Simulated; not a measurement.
## TlBr (Pm-3m): the PBE gap against the wavefunction cutoff

Aim: see how gap, energy and time of TlBr (Pm-3m) follow the wavefunction cutoff.

Program: an electronic-structure code. Level of theory: DFT, PBE, plane waves, PAW; PAW set soft_1. Results are calculated unless marked as measured.

## 1. Starting point

Symmetry: Pm-3m, No. 221, cubic system. Conventional cell: a = 3.980 Å, b = 3.980 Å, c = 3.980 Å, α = 90.00°, β = 90.00°, γ = 90.00°. Tl has 8 Br at 3.45 Å nearest. Nearest to Br lie 8 Tl at 3.45 Å. Farther neighbours and most contacts between anions are not listed.

The cell and positions come from the Crystallography Open Database and are kept as given unless a step says otherwise. Spin-orbit coupling is left out unless a step names it.

## 2. Wavefunction cutoff: 190 eV

File input.yaml:

```yaml
crystal:
  lattice:
    - [3.98, 0.0, 0.0]
    - [0.0, 3.98, 0.0]
    - [0.0, 0.0, 3.98]
  atoms:
    - { symbol: Tl, position: [0.0, 0.0, 0.0] }
    - { symbol: Br, position: [0.5, 0.5, 0.5] }
kpoints:
  mp_grid: { grid: [6, 6, 6] }
  band_path:
    path: [[0.0, 0.0, 0.0], [0.0, 0.5, 0.0], [0.5, 0.5, 0.0], [0.5, 0.5, 0.5]]
    npoints: 1
hamiltonian:
  xc: pbe
  pseudopotentials: { kind: paw, paw: { folder: soft_1 } }
scf:
  occupations: { method: fermi_dirac, width: 0.02 }
  n_extra_bands: 4
  max_iter: 80
output:
  eigenvalues: true
basis:
  ecutwfc: 190.0
```

On the command line:

```
$ dft run input.yaml --threads 24 --pin off --max-ram 82944MiB --backend cuda --events-out ev --progress --plain --runs-dir out --devices 1 --max-vram 78GiB
```

Numbers of over 12 decimals in the logs are rounded to 6 here.

What it wrote:

```text
Warning: basis.ecutwfc = 190 eV is below the records' recommended 420 eV, and the density's cutoff is lower with it unless basis.ecutrho_ratio is high enough to keep the records' density cutoff: compare with a run at a higher cutoff
scf.n_extra_bands = 4 over 10 filled bands (N_el = 20.0): the run solves 14 bands
GPUs: using 1 of 1 available (devices: 1).
Engine: dft, aarch64-unknown-linux-gnu
Pseudopotentials: kind: paw
Pseudopotential: Tl, paw, valence charge 13, recommended cutoff 420 eV (normal), soft_1/Tl.paw
Pseudopotential: Br, paw, valence charge 7, recommended cutoff 420 eV (normal), soft_1/Br.paw
Functional definition: PBE
  parameter kappa = 0.804
  parameter beta = 0.066725
  exchange = pbe_x(kappa = kappa, mu = beta*pi^2/3)
  correlation = pbe_c(beta = beta)
device memory: the entry about to start is reckoned to put 0.6 GiB on a device that reports 182.4 GiB free (of which the cap on the GPU budget leaves the run 78.0 GiB)
GPU FFT provider: cuFFT
GPU libraries: cuBLAS 13.8.1, cuFFT 12.4.0, cuSOLVER 12.3.2
GPU matrix products: emulated (plane waves: as basis.precision tells), large ones in fixed point in workspaces of 1.00 GiB
Crystal: 2 atoms, lattice volume = 63.045 Å³
Basis set: ecut = 190 eV, 389 PW (Γ)
Bands: 14, of which v1, the nominal top of the filled ones, is band 10 counted from 1 (9 counted from 0)
Symmetry: 48 space group operations
Space group: Pm-3m (ITA 221), of the structure as read, at distance tolerance 4.0e-5 Å
k-points: 20 of 216
Non-local potential: Tl, projectors of the file, l = 0: 2, l = 1: 2, l = 2: 2, l = 3: 1
Non-local potential: Br, projectors of the file, l = 0: 2, l = 1: 2, l = 2: 2
PAW form: soft (Blöchl's): semilocal exchange-correlation on the pseudo side does not see the compensation charge
PAW one-centre angular grid: Tl, 590 points (default); XC on 64 Gauss nodes
PAW one-centre angular grid: Br, 110 points (default); XC on 64 Gauss nodes
Initial density: superposition of atomic densities (chi_scale 0.1, normalization cell, long waves kept (reshape's long-wave potential 0.00 eV rms))
Initial wavefunctions: pseudopotential atomic-orbital guess
GPU buffer pool allocated for 5832 grid points (all kernels)
GPU transforms: local potential and band sums: pruned to the plane-wave sphere, on 18×18×18
Functional: x = pbe(κ = 0.804, μ = 0.219515), c = pbe(β = 0.066725)
SCF iter   1: F=—  HF=-14226.372190 eV  |F-HF|=—  |Δ(HF+E_count)|=         —  Δρ=4.01e-2  dr2=8.27e-1  ethr=3.10e-3  ⟨swp⟩=5.8  Hψ=1451  notcnv=0
preconditioner: auto → Resta (q_TF=auto, 2.253 Å⁻¹)  ε∞=3.4  [insulator: Δε(μ)=1.631 eV  Ē_g=13.456 eV  σ=0.020 eV  W_gap=1.00  n_scr=18 (ndim 8)  ℏωp=20.9 eV  f_vac=0.000  D(μ)=0.00/eV (n_scr^D=0)  ε∞_Penn≈3.4]
SCF iter   2: F=—  HF=-14226.143484 eV  |F-HF|=—  |Δ(HF+E_count)|=   2.29e-1  Δρ=1.91e-2  dr2=1.39e-1  ethr=3.10e-3  ⟨swp⟩=2.0  Hψ=516  notcnv=0
SCF iter   3: F=—  HF=-14226.099585 eV  |F-HF|=—  |Δ(HF+E_count)|=   4.39e-2  Δρ=3.93e-3  dr2=8.95e-3  ethr=6.97e-4  ⟨swp⟩=2.5  Hψ=421  notcnv=0
SCF iter   4: F=—  HF=-14226.097308 eV  |F-HF|=—  |Δ(HF+E_count)|=   2.28e-3  Δρ=5.43e-4  dr2=2.19e-4  ethr=4.47e-5  ⟨swp⟩=2.5  Hψ=581  notcnv=0
SCF iter   5: F=—  HF=-14226.097434 eV  |F-HF|=—  |Δ(HF+E_count)|=   1.27e-4  Δρ=1.79e-4  dr2=1.75e-5  ethr=1.10e-6  ⟨swp⟩=2.0  Hψ=364  notcnv=0
SCF iter   6: F=—  HF=-14226.097493 eV  |F-HF|=—  |Δ(HF+E_count)|=   5.89e-5  Δρ=1.85e-5  dr2=2.15e-7  ethr=8.74e-8  ⟨swp⟩=2.0  Hψ=480  notcnv=0
SCF iter   7: F=-14226.097494 eV  HF=-14226.097494 eV  |F-HF|=5.00e-9  |Δ(HF+E_count)|=   5.50e-7  Δρ=2.76e-6  dr2=6.21e-9  ethr=5.00e-10  ⟨swp⟩=3.1  Hψ=887  notcnv=0
SCF 1 converged in 7 iterations: F = -14226.097494 eV  dr2 = 6.21e-9
[...]
device memory: the entry about to start is reckoned to put 0.8 GiB on a device that reports 180.5 GiB free (of which the cap on the GPU budget leaves the run 78.0 GiB)
NSCF: frozen V_eff on 4 k-points
SCF converged after 7 iterations
Free energy (F): -14226.097494 eV
Harris-Foulkes:  -14226.097494 eV  (|F-HF|=5.00e-9)
Internal energy: -14226.097494 eV  (E = F + TS)
E sigma→0 (E₀):  -14226.097494 eV
Fermi energy:    6.257945 eV
--- Per-component energies (eV) ---
  E_band       = -45.447711
  E_kinetic    = 411.752708
  E_local      = -1121.389542  (includes V_loc(G=0)·N_el)
  E_nonlocal   = 347.356732
  E_hartree    = 394.014557
  E_xc         = -388.196950
  E_vxc        = -238.549982  (∫ρ·V_xc dr)
  E_paw        = -12486.683746  (= ΣΔE_a)
  E_vpaw       = -232.647257  (= ΣTr[D̂ρ^β])
  E_aug_tail   = -0.000623  (compensation charges beyond the density's cutoff)
  E_ewald      = -1382.950630
  E_smearing   = -0.000000  (= −TS)
  E_closure    = -0.000000  (closes the sum)
  Σ components = -14226.097494   (vs F -14226.097494, Δ=0.00e0)
--- Band table (eV; the first three rows and the last of 20) ---
  k-point 0: bands = [... 6 lower, 0.4797, 3.9619, 3.9619, 3.9619, 12.3204, 12.3204, 12.7056, 12.7056]
  k-point 1: bands = [... 6 lower, 0.2659, 4.0827, 4.0827, 4.1086, 10.6032, 12.3618, 12.3618, 12.5154]
  k-point 2: bands = [... 6 lower, -0.1810, 4.3234, 4.3234, 4.6298, 8.4583, 11.5916, 11.5916, 12.9530]
  k-point 19: bands = [... 6 lower, 2.2432, 3.3294, 3.3294, 3.3294, 7.5670, 7.5670, 7.5670, 18.2214]
```

Run time: 1.5 s. Hardware: 1 × NVIDIA GB200 (shared by 2 runs) with 24 threads of Arm Neoverse V2, shared host; peak memory 1 GiB.

In the SCF lines HF is the Harris–Foulkes energy and dr2 the Hartree energy of the density residual, in eV; the loop may stop once dr2 is under the threshold and the program's other checks hold. Hψ counts applications of the Hamiltonian.

This step gave:

```yaml
gap: 2.214 eV
valence_top_at: X
conduction_bottom_at: X
least_direct_gap: 2.214 eV
```

The gap is direct, at (0.000, 0.500, 0.000).

## 3. Wavefunction cutoff: 290 eV

Edit input.yaml of step 2 so:

```diff
@@ -17,3 +17,3 @@
 scf:
-  occupations: { method: fermi_dirac, width: 0.02 }
+  occupations: { method: fixed }
   n_extra_bands: 4
@@ -23,2 +23,2 @@
 basis:
-  ecutwfc: 190.0
+  ecutwfc: 290.0
```

What it wrote:

```text
[...]
GPUs: using 1 of 1 available (devices: 1).
[...]
GPU FFT provider: cuFFT
GPU libraries: cuBLAS 13.8.1, cuFFT 12.4.0, cuSOLVER 12.3.2
[...]
Crystal: 2 atoms, lattice volume = 63.045 Å³
Basis set: ecut = 290 eV, 739 PW (Γ)
Bands: 14, of which v1, the nominal top of the filled ones, is band 10 counted from 1 (9 counted from 0)
[... 1 set-up line as in the run before ...]
[...]
E sigma→0 (E₀):  -14231.114290 eV
Fermi energy:    5.247305 eV
[...]
--- Band table (eV; the first three rows and the last of 20) ---
  k-point 0: bands = [... 6 lower, 0.5992, 3.9459, 3.9459, 3.9459, 12.2670, 12.2670, 12.4863, 12.4863]
  k-point 1: bands = [... 6 lower, 0.3700, 4.0607, 4.0607, 4.1045, 10.4643, 12.1149, 12.1149, 12.4392]
  k-point 2: bands = [... 6 lower, -0.0747, 4.3094, 4.3094, 4.6575, 8.3050, 11.3849, 11.3849, 12.8991]
  k-point 19: bands = [... 6 lower, 2.4913, 3.3290, 3.3290, 3.3290, 7.4020, 7.4020, 7.4020, 18.0748]
[key lines of the parts left out:]
SCF converged after 7 iterations
Free energy (F): -14231.114290 eV
```

Run time: 1.8 s. Hardware: 1 × NVIDIA GB200 (shared by 2 runs) with 24 threads; peak memory 0.95 GiB.

Numbers from this step:

| Item | Value |
| --- | --- |
| gap | 1.873 eV |
| valence top at | X |
| conduction bottom at | X |
| least direct gap | 1.873 eV |

The gap is 1.873 eV, −0.341 eV from the run before at this level.

## 4. Wavefunction cutoff: 420 eV (the default)

input.yaml, the sections that differ from step 3:

```yaml
kpoints:
  mp_grid: { grid: [6, 6, 6] }
  band_path:
    path:
      - [[0.0, 0.0, 0.0], [0.0, 0.5, 0.0], [0.5, 0.5, 0.0], [0.0, 0.0, 0.0], [0.5, 0.5, 0.5], [0.0, 0.5, 0.0]]
      - [[0.5, 0.5, 0.5], [0.5, 0.5, 0.0]]
    npoints: 10
scf:
  occupations: { method: fermi_dirac, width: 0.02 }
  n_extra_bands: 4
# crystal, hamiltonian, output: as in step 3
# basis: removed
```

What it wrote:

```text
[...]
GPUs: using 1 of 1 available (devices: 1).
[...]
GPU FFT provider: cuFFT
GPU libraries: cuBLAS 13.8.1, cuFFT 12.4.0, cuSOLVER 12.3.2
[...]
Crystal: 2 atoms, lattice volume = 63.045 Å³
Basis set: ecut = 420 eV, 1237 PW (Γ)
Bands: 14, of which v1, the nominal top of the filled ones, is band 10 counted from 1 (9 counted from 0)
[... 1 set-up line as in the run before ...]
[...]
E sigma→0 (E₀):  -14231.179443 eV
Fermi energy:    6.179902 eV
[...]
--- Band table (eV; the first three rows and the last of 20) ---
  k-point 0: bands = [... 6 lower, 0.6001, 3.9456, 3.9456, 3.9456, 12.2608, 12.2608, 12.4815, 12.4815]
  k-point 1: bands = [... 6 lower, 0.3705, 4.0603, 4.0603, 4.1041, 10.4581, 12.1086, 12.1086, 12.4324]
  k-point 2: bands = [... 6 lower, -0.0738, 4.3091, 4.3091, 4.6573, 8.2976, 11.3778, 11.3778, 12.8938]
  k-point 19: bands = [... 6 lower, 2.4955, 3.3283, 3.3283, 3.3283, 7.3948, 7.3948, 7.3948, 18.0597]
[key lines of the parts left out:]
SCF converged after 7 iterations
Free energy (F): -14231.179443 eV
```

Wall time 1.8 s (1 × NVIDIA GB200 (shared by 2 runs) with 24 threads); peak memory 1 GiB.

Numbers from this step:

```
gap                  : 1.862 eV
valence top at       : X
conduction bottom at : X
least direct gap     : 1.862 eV
```

The gap is 1.862 eV, −0.011 eV from the run before at this level.

## 5. Wavefunction cutoff: 630 eV

input.yaml, the sections that differ from step 4:

```yaml
kpoints:
  mp_grid: { grid: [6, 6, 6] }
  band_path:
    path: [[0.0, 0.0, 0.0], [0.0, 0.5, 0.0], [0.5, 0.5, 0.0], [0.5, 0.5, 0.5]]
    npoints: 1
scf:
  occupations: { method: fixed }
  n_extra_bands: 4
  max_iter: 80
basis:
  ecutwfc: 630.0
# crystal, hamiltonian, output: as in step 4
```

What it wrote:

```text
[...]
GPUs: using 1 of 1 available (devices: 1).
[...]
GPU FFT provider: cuFFT
GPU libraries: cuBLAS 13.8.1, cuFFT 12.4.0, cuSOLVER 12.3.2
[...]
Crystal: 2 atoms, lattice volume = 63.045 Å³
Basis set: ecut = 630 eV, 2301 PW (Γ)
Bands: 14, of which v1, the nominal top of the filled ones, is band 10 counted from 1 (9 counted from 0)
[... 1 set-up line as in the run before ...]
[...]
E sigma→0 (E₀):  -14231.180188 eV
Fermi energy:    5.249026 eV
[...]
--- Band table (eV; the first three rows and the last of 20) ---
  k-point 0: bands = [... 6 lower, 0.6001, 3.9455, 3.9455, 3.9455, 12.2606, 12.2606, 12.4812, 12.4812]
  k-point 1: bands = [... 6 lower, 0.3705, 4.0603, 4.0603, 4.1040, 10.4580, 12.1084, 12.1084, 12.4322]
  k-point 2: bands = [... 6 lower, -0.0738, 4.3090, 4.3090, 4.6572, 8.2974, 11.3776, 11.3776, 12.8936]
  k-point 19: bands = [... 6 lower, 2.4955, 3.3282, 3.3282, 3.3282, 7.3946, 7.3946, 7.3946, 18.0592]
[key lines of the parts left out:]
SCF converged after 7 iterations
Free energy (F): -14231.180188 eV
```

It took 1.8 s on 1 × NVIDIA GB200 (shared by 2 runs) with 24 threads; peak memory 1 GiB; 1.7 s of CPU time.

This step gave:

| Quantity | Value |
| --- | --- |
| gap | 1.862 eV |
| valence top at | X |
| conduction bottom at | X |
| least direct gap | 1.862 eV |

The gap is 1.862 eV, as in the run before at this level.

## 6. The series

Differences are against the last row; a negative gap means that bands overlap, and a run with a band path holds that path's time. Times are wall times on 1 × NVIDIA GB200 (shared by 2 runs) with 24 threads of Arm Neoverse V2, shared host, good to a factor of about two.

```csv
wavefunction cutoff,gap (eV),direct gap (eV),gap error (eV),energy error (meV/atom),irreducible k,time
190 eV,2.214,2.214,+0.352,+2541.3,20,1.5 s
290 eV,1.873,1.873,+0.011,+32.9,20,1.8 s
420 eV,1.862,1.862,+0.0001,+0.4,20,1.8 s
630 eV,1.862,1.862,+0.000,+0.0,20,1.8 s
```

## 7. What came out

| Property | Result |
| --- | --- |
| 190 eV | 2.214 eV |
| 290 eV | 1.873 eV |
| 420 eV | 1.862 eV |
| 630 eV | 1.862 eV |

The gap holds to 0.02 eV from 290 eV on. At 190 eV the gap is off by +0.352 eV and the energy by +2541 meV/atom.

[Paths, hosts, dates, memory and timing lines, banners, echoed tables and standing remarks are left out of the program output.]

[Logs are printed without paths, hosts, clocks, repeated set-up lines and the standing remarks that a program may print on its own settings, such as how far it seeks lower states.]

[Runs of the session that timed out or met a known fault of the program may be left out.]

[Cells called generated may have been cut or substituted from an entry of the Crystallography Open Database or the Materials Project.]

[Hosts, paths, dates, database ids (printed as entryN), source tags and the programs' standing remarks are cut or masked in the printed files.]
